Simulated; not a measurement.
# What TiRh (Pm-3m) distorts into, part 2 of 3

Which phase does TiRh (Pm-3m) fall into along its unstable mode, and how much energy does it gain?

DFT PBEsol, scalar-relativistic, plane waves, PAW; PAW set soft_1.

So far, highest frequency on the path or at a solved wavevector (cm⁻¹): step 2 (response at finite wavevector) 267. Also lowest frequency on the path (cm⁻¹): step 2 -98.3.

**5. Energy along the mode, all amplitudes (two of the runs are shown above)**

An imaginary frequency means negative curvature, so the energy should fall and then rise again as anharmonic terms take over.

Numbers from this step:

* depth at the lowest point sampled: 3.51 meV/atom
* largest atomic shift at that point: 0.08 Å

Energy from the parent against largest atomic shift:

```csv
largest atomic shift (Å),energy from the parent (meV/atom)
0.0000,0
0.0400,-1.37
0.0800,-3.51
0.1400,-0.155
0.2200,27.5
```

Displacement at unit largest shift by atom:

```csv
atom,x (Å),y (Å),z (Å),size
Ti1,0.577,0.577,0.577,0.999
Ti2,0.000,0.000,0.000,0.000
Ti3,-0.577,-0.577,-0.577,0.999
Ti4,0.000,0.000,0.000,0.000
Rh5,0.536,0.536,0.536,0.928
Rh6,-0.536,-0.536,-0.536,0.928
Rh7,-0.536,-0.536,-0.536,0.928
Rh8,0.536,0.536,0.536,0.928
```

The lowest of the steps tried is at 0.08 Å, 3.51 meV/atom below the parent; the bottom of the well need not coincide with a step.

**6. Relaxing from the distorted cell**

Starting from the lowest point found, all atoms and the cell are let go, so that strain and other modes of the same symmetry can join in.

input.yaml reads:

```yaml
crystal:
  lattice:
    - [-3.070674756, 0.0, 3.070674756]
    - [-3.070674756, 3.070674756, 0.0]
    - [-6.1413495119, -3.070674756, -3.070674756]
  atoms:
    - { symbol: Ti, position: [0.878760413, 0.878760413, 0.3637187609] }
    - { symbol: Ti, position: [0.625, 0.625, 0.125] }
    - { symbol: Ti, position: [0.371239587, 0.371239587, 0.8862812391] }
    - { symbol: Ti, position: [0.125, 0.125, 0.625] }
    - { symbol: Rh, position: [0.753488897, 0.753488897, 0.739533309] }
    - { symbol: Rh, position: [0.496511103, 0.496511103, 0.510466691] }
    - { symbol: Rh, position: [0.246511103, 0.246511103, 0.260466691] }
    - { symbol: Rh, position: [0.003488897, 1.003488897, 0.989533309] }
kpoints:
  mp_grid: { grid: [10, 10, 10] }
hamiltonian:
  xc: pbesol
  pseudopotentials: { kind: paw, paw: { folder: soft_1 }, xc_functional: pbe }
scf:
  occupations: { method: methfessel_paxton, width: 0.2 }
output:
  forces: true
  stress: true
  eigenvalues: true
relax:
  adjacent_minimum: "off"
  f_tol: 0.002
  max_steps: 120
  cell: { stress_tol: 0.03 }
```

Command:

```sh
> dft run input.yaml --threads 4 --pin off --max-ram 10240MiB --backend cpu --events-out ev --progress --plain --runs-dir out
```

Numbers of over 12 decimals in the logs are rounded to 6 here.

Output:

```text
[...]
Crystal: 8 atoms, lattice volume = 115.814 Å³
Basis set: ecut = 420 eV, 2297 PW (Γ), exchange–correlation on 60×60×108 points (8 copies of the dense FFT grid, shifted against one another)
Bands: 70, of which v1, the nominal top of the filled ones, is band 58 counted from 1 (57 counted from 0)
Symmetry: 12 space group operations
[...]
k-points: 116 of 1000
[...]
SCF iter   1: F=—  HF=-35278.865544 eV  |F-HF|=—  |Δ(HF+E_count)|=         —  Δρ=3.71e-1  dr2=2.64e2  ethr=3.10e-3  ⟨swp⟩=4.2  Hψ=23725  notcnv=0
[...]
SCF iter  10: F=-35256.591395 eV  HF=-35256.591395 eV  |F-HF|=7.64e-9  |Δ(HF+E_count)|=   1.89e-8  S|Δr|=    0.00e0  Δρ=1.73e-6  dr2=8.28e-9  ethr=8.62e-11  ⟨swp⟩=5.0  Hψ=23320  notcnv=0
SCF 1 converged in 10 iterations: F = -35256.591395 eV  dr2 = 8.28e-9
[...]
relax step   1: F+E_penalty+E_count = -35256.59139494 eV  Δ(F+E_penalty+E_count) = +0.000e0 eV  max|allowed force component| = 1.346e-1 eV/Å  Δτ_max = 0.0000 Å  P = -0.044 GPa  Ω = 115.814 Å³  (10 SCF iters, dr2 threshold 1.00e-7 eV, accepted)
Crystal: 8 atoms, lattice volume = 115.822 Å³
[...]
iter 1 solved again at ethr=8.11e-6 eV; its pass at ethr=3.10e-3 eV (dr2=9.41e-3 eV) is discarded
[...]
SCF iter   5: F=-35256.602919 eV  HF=-35256.602919 eV  |F-HF|=3.14e-7  |Δ(HF+E_count)|=   1.04e-6  S|Δr|=    0.00e0  Δρ=1.54e-5  dr2=3.95e-7  ethr=6.90e-10  ⟨swp⟩=5.7  Hψ=30276  notcnv=0
SCF 2 converged in 5 iterations: F = -35256.602919 eV  dr2 = 3.95e-7
relax step   2: F+E_penalty+E_count = -35256.60291876 eV  Δ(F+E_penalty+E_count) = -1.152e-2 eV  max|allowed force component| = 1.112e-1 eV/Å  Δτ_max = 0.0219 Å  P = -0.031 GPa  Ω = 115.822 Å³  energy of the carried Pulay correction = -3.476e-6 eV  (5 SCF iters, dr2 threshold 8.00e-7 eV, accepted)
Crystal: 8 atoms, lattice volume = 116.087 Å³
Basis set: ecut = 420 eV, 2281 PW (Γ), exchange–correlation on 60×60×108 points (8 copies of the dense FFT grid, shifted against one another)
[...]
SCF iter   7: F=-35256.606489 eV  HF=-35256.606489 eV  |F-HF|=6.46e-8  |Δ(HF+E_count)|=   2.92e-7  S|Δr|=    0.00e0  Δρ=9.73e-6  dr2=1.18e-7  ethr=6.66e-10  ⟨swp⟩=6.2  Hψ=30135  notcnv=0
SCF 3 converged in 7 iterations: F = -35256.606489 eV  dr2 = 1.18e-7
relax step   3: F+E_penalty+E_count = -35256.60648938 eV  Δ(F+E_penalty+E_count) = -3.571e-3 eV  max|allowed force component| = 1.799e-1 eV/Å  Δτ_max = 0.1245 Å  P = +0.325 GPa  Ω = 116.087 Å³  energy of the carried Pulay correction = -1.193e-4 eV  (7 SCF iters, dr2 threshold 7.73e-7 eV, accepted)
[...]
relax step   4: F+E_penalty+E_count = -35256.62109280 eV  Δ(F+E_penalty+E_count) = -1.460e-2 eV  max|allowed force component| = 4.685e-2 eV/Å  Δτ_max = 0.0697 Å  P = -0.457 GPa  Ω = 116.171 Å³  energy of the carried Pulay correction = -1.558e-4 eV  (6 SCF iters, dr2 threshold 8.00e-7 eV, accepted)
[...]
relax step   5: F+E_penalty+E_count = -35256.62234265 eV  Δ(F+E_penalty+E_count) = -1.250e-3 eV  max|allowed force component| = 2.801e-2 eV/Å  Δτ_max = 0.0262 Å  P = +0.557 GPa  Ω = 115.664 Å³  energy of the carried Pulay correction = +6.583e-5 eV  (6 SCF iters, dr2 threshold 5.74e-7 eV, accepted)
[...]
relax step   6: F+E_penalty+E_count = -35256.62354541 eV  Δ(F+E_penalty+E_count) = -1.203e-3 eV  max|allowed force component| = 3.694e-3 eV/Å  Δτ_max = 0.0106 Å  P = +0.050 GPa  Ω = 115.940 Å³  energy of the carried Pulay correction = -5.493e-5 eV  (6 SCF iters, dr2 threshold 8.00e-7 eV, accepted)
[...]
relax step   7: F+E_penalty+E_count = -35256.62352351 eV  Δ(F+E_penalty+E_count) = +2.191e-5 eV  max|allowed force component| = 2.560e-3 eV/Å  Δτ_max = 0.0019 Å  P = -0.058 GPa  Ω = 116.002 Å³  energy of the carried Pulay correction = -8.224e-5 eV  (6 SCF iters, dr2 threshold 6.43e-9 eV, accepted)
[...]
relax step   8: F+E_penalty+E_count = -35256.62354972 eV  Δ(F+E_penalty+E_count) = -2.621e-5 eV  max|allowed force component| = 1.134e-4 eV/Å  Δτ_max = 0.0008 Å  P = -0.000 GPa  Ω = 115.970 Å³  energy of the carried Pulay correction = -6.820e-5 eV  (5 SCF iters, dr2 threshold 1.07e-8 eV, accepted)
[...]
SCF iter   6: F=-35256.623593 eV  HF=-35256.623593 eV  |F-HF|=7.28e-12  |Δ(HF+E_count)|=  1.46e-11  S|Δr|=    0.00e0  Δρ=3.65e-8  dr2=2.29e-12  ethr=1.00e-12  ⟨swp⟩=5.0  Hψ=30045  notcnv=0
SCF 9 converged in 6 iterations: F = -35256.623593 eV  dr2 = 2.29e-12
relax step   9: F+E_penalty+E_count = -35256.62359275 eV  Δ(F+E_penalty+E_count) = -4.303e-5 eV  max|allowed force component| = 1.508e-4 eV/Å  Δτ_max = 0.0000 Å  P = +0.000 GPa  Ω = 115.970 Å³  stress off target by 2.97e-3 GPa  SCF on the basis re-selected at this cell (its energy is not comparable with the rows above)  (6 SCF iters)
basis re-selected at this cell: Δ(F+E_penalty+E_count) = -4.303e-5 eV, ΔP = +0.001 GPa vs the last step (what re-selecting the basis moved, of the pressure what is left beyond the Pulay correction that the steps carried, after the strain that the cell walked since its last selection, with what the two solves' SCF thresholds leave and, on support functions, any second-order correction that the steps lacked; it is no m [...]
SCF converged after 6 iterations
[...]
Free energy (F): -35256.623593 eV
[...]
Internal energy: -35256.628687 eV  (E = F + TS)
E sigma→0 (E₀):  -35256.624866 eV
Entropy (-TS):   0.005095 eV (0.637 meV/atom)
Fermi energy:    19.009823 eV
Step filling:    the computed levels leave a gap of 0.0005 eV = 0.0 smearing widths at the electron count; against every level under it full and every level over it empty, smearing changes F+E_penalty+E_count by +0.259 meV and its σ→0 estimate by -1.015 meV
[...]
--- Forces (eV/Å), atoms counted from 1 ---
  atom   1  Ti     0.00015082     0.00015082     0.00015082
  atom   2  Ti     0.00000000     0.00000000     0.00000000
  atom   3  Ti    -0.00015082    -0.00015082    -0.00015082
  atom   4  Ti     0.00000000     0.00000000    -0.00000000
  atom   5  Rh    -0.00004909    -0.00004909    -0.00004909
  atom   6  Rh     0.00004909     0.00004909     0.00004909
  atom   7  Rh     0.00009482     0.00009482     0.00009482
  atom   8  Rh    -0.00009482    -0.00009482    -0.00009482
  max |Σ_I F_I| component: 9.24e-18 eV/Å
--- Stress (GPa, compression-positive) ---
        0.000396      -0.001683      -0.001683
       -0.001683       0.000396      -0.001683
       -0.001683      -0.001683       0.000396
  P = ⅓ Tr σ = 0.0004 GPa (0.004 kbar)
--- Band table (eV; the first three rows and the last of 116) ---
  k-point 0: bands = [... 54 lower, 17.2519, 17.2519, 18.1935, 18.1935, 19.7370, 19.7370, 19.7645, 19.7645, ... 8 higher]
  k-point 1: bands = [... 54 lower, 17.2019, 17.2400, 18.2471, 18.2471, 19.6666, 19.6666, 19.7962, 19.7962, ... 8 higher]
  k-point 2: bands = [... 54 lower, 17.0772, 17.2498, 18.3808, 18.3808, 19.5501, 19.5501, 19.8009, 19.8009, ... 8 higher]
  k-point 115: bands = [... 54 lower, 17.1874, 17.3532, 18.9074, 19.0651, 19.1148, 19.2720, 19.5032, 19.5241, ... 8 higher]
--- Relaxed structure (8 steps of the walk, 8 accepted, 1 SCFs on fresh bases) ---
  F+E_penalty+E_count = -35256.62359275 eV   max|allowed force component| = 1.508e-4 eV/Å   (the final SCF, on the basis selected at the relaxed cell)
  cell:  # Å, volume = 115.9700 Å³
    - [-3.054155, -1.2432783969007488e-11, 3.054155]
    - [-3.054155, 3.054155, -1.2432782827860309e-11]
    - [-6.180317, -3.126162, -3.126162]
  atoms:
    - { symbol: Ti, position: [0.879975, 0.879975, 0.360074] }
    - { symbol: Ti, position: [0.625, 0.625000, 0.125000] }
    - { symbol: Ti, position: [0.370025, 0.370025, 0.889926] }
    - { symbol: Ti, position: [0.125000, 0.125000, 0.625000] }
    - { symbol: Rh, position: [0.753265, 0.753265, 0.740206] }
    - { symbol: Rh, position: [0.496735, 0.496735, 0.509794] }
    - { symbol: Rh, position: [0.241975, 0.241975, 0.274076] }
    - { symbol: Rh, position: [0.00802543, 1.008025, 0.975924] }
```

Wall time 72 s (4 threads of Intel Xeon 6975P-C (Granite Rapids), shared host); peak memory 1 GiB.

Step by step:

```csv
step,energy less that of the first step (eV),largest force component (eV/Å),pressure (GPa),volume (Å³)
1,0.0000,0.1346,-0.04,115.81
2,-0.0115,0.1112,-0.03,115.82
3,-0.0151,0.1799,0.32,116.09
4,-0.0297,0.0468,-0.46,116.17
5,-0.0309,0.0280,0.56,115.66
6,-0.0321,0.0037,0.05,115.94
7,-0.0321,0.0026,-0.06,116.00
8,-0.0322,0.0001,0.00,115.97
9*,-0.0322,0.0002,0.00,115.97
```

Relaxation steps marked * repeat the geometry before them on a plane-wave basis chosen anew for their cell, so energy and pressure can jump there.

The run keeps the 12 symmetry operations that it works with, so distortions that break them were not tested.

```csv
"conventional cell, symmetrised",before,after,change
a (Å),4.343,4.319,-0.5 %
b (Å),4.343,4.319,-0.5 %
c (Å),21.274,21.534,+1.2 %
volume (Å³/atom),14.48,14.50,+0.1 %
```

The atoms that moved most (Å, as changes of fractional coordinates times the final cell):

```csv
atom,dx,dy,dz,length
Rh7,-0.056,-0.056,-0.056,0.098
Rh8,0.056,0.056,0.056,0.098
Ti3,-0.015,-0.015,-0.015,0.026
Ti1,0.015,0.015,0.015,0.026
```

This step gave:

| Property | Result |
| --- | --- |
| pressure | 3.96e-4 GPa |
| volume per atom | 14.50 Å³ |

The distorted start has space group R-3m; the relaxation ends in R-3m.

**7. The new phase in its own primitive cell**

The relaxed structure is symmetrised, reduced to its primitive cell and relaxed tightly, as its phonons need.

input.yaml, the sections that differ from step 6:

```yaml
crystal:
  lattice:
    - [2.1596139463, 1.2468536932, 7.1779883733]
    - [-2.1596139463, 1.2468536932, 7.1779883733]
    - [0.0, -2.4937073865, 7.1779883733]
  atoms:
    - { symbol: Ti, position: [0.2549754648, 0.2549754648, 0.2549754648] }
    - { symbol: Ti, position: [0.0, 0.0, 0.0] }
    - { symbol: Ti, position: [0.7450245352, 0.7450245352, 0.7450245352] }
    - { symbol: Ti, position: [0.5, 0.5, 0.5] }
    - { symbol: Rh, position: [0.1282647994, 0.1282647994, 0.1282647994] }
    - { symbol: Rh, position: [0.8717352006, 0.8717352006, 0.8717352006] }
    - { symbol: Rh, position: [0.616974575, 0.616974575, 0.616974575] }
    - { symbol: Rh, position: [0.383025425, 0.383025425, 0.383025425] }
kpoints:
  mp_grid: { grid: [9, 9, 9] }
relax:
  adjacent_minimum: "off"
  f_tol: 0.001
  max_steps: 60
  cell: { stress_tol: 0.01 }
# hamiltonian, scf, output: as in step 6
```

Output:

```text
[...]
atoms:
    - { symbol: Ti, position: [0.254859, 0.254859, 0.254859] }
    - { symbol: Ti, position: [0, 0, 0] }
    - { symbol: Ti, position: [0.745141, 0.745141, 0.745141] }
    - { symbol: Ti, position: [0.500000, 0.500000, 0.500000] }
    - { symbol: Rh, position: [0.128264, 0.128264, 0.128264] }
    - { symbol: Rh, position: [0.871736, 0.871736, 0.871736] }
    - { symbol: Rh, position: [0.617195, 0.617195, 0.617195] }
    - { symbol: Rh, position: [0.382805, 0.382805, 0.382805] }
[key lines of the parts left out:]
SCF converged after 5 iterations
Free energy (F): -35256.625059 eV
Fermi energy:    19.017317 eV
P = ⅓ Tr σ = 0.0004 GPa (0.004 kbar)
```

Elapsed: 38 s, on 4 threads; peak memory 0.9 GiB; 2 min of CPU time.

The steps of the relaxation:

```csv
step,energy less that of the first step (eV),largest force component (eV/Å),pressure (GPa),volume (Å³)
1,0.0000,0.0154,0.00,115.97
2,-0.0001,0.0110,0.03,115.94
3,-0.0001,0.0037,-0.12,116.02
4,-0.0002,0.0021,0.03,115.93
5,-0.0001,0.0007,0.00,115.95
6*,-0.0001,0.0007,0.00,115.95
```

Relaxation steps marked * repeat the geometry before them on a plane-wave basis chosen anew for their cell, so energy and pressure can jump there.

Forces are held to the 12 operations that the run works with; a distortion that breaks them can't arise in this run.

```csv
"conventional cell, symmetrised",before,after,change
a (Å),4.319,4.321,+0.0 %
b (Å),4.319,4.321,+0.0 %
c (Å),21.534,21.512,-0.1 %
volume (Å³/atom),14.50,14.49,-0.0 %
```

The relaxed structure:

```cif
data_structure
_symmetry_space_group_name_H-M 'P 1'
_symmetry_Int_Tables_number 1
_cell_length_a 7.5924
_cell_length_b 7.5924
_cell_length_c 7.5924
_cell_angle_alpha 33.066
_cell_angle_beta 33.066
_cell_angle_gamma 33.066
_cell_volume 115.95
loop_
_atom_site_label
_atom_site_type_symbol
_atom_site_fract_x
_atom_site_fract_y
_atom_site_fract_z
_atom_site_occupancy
Ti1 Ti 0.25486 0.25486 0.25486 1
Ti2 Ti 0.00000 0.00000 0.00000 1
Ti3 Ti 0.74514 0.74514 0.74514 1
Ti4 Ti 0.50000 0.50000 0.50000 1
Rh5 Rh 0.12826 0.12826 0.12826 1
Rh6 Rh 0.87174 0.87174 0.87174 1
Rh7 Rh 0.61719 0.61719 0.61719 1
Rh8 Rh 0.38281 0.38281 0.38281 1
```

This step gave:

```yaml
pressure: 3.72e-4 GPa
volume_per_atom: 14.49 Å³
```

The largest force component left is 0.67 meV/Å and the pressure is 0.000 GPa, within the tolerances set. The cell now holds 14.49 Å³/atom.

[end of part 2 of 3]

[Logs are printed without paths, hosts, clocks, repeated set-up lines and the standing remarks that a program may print on its own settings, such as how far it seeks lower states.]

[Hosts, paths, dates, database ids (printed as entryN), source tags and the programs' standing remarks are cut or masked in the printed files.]
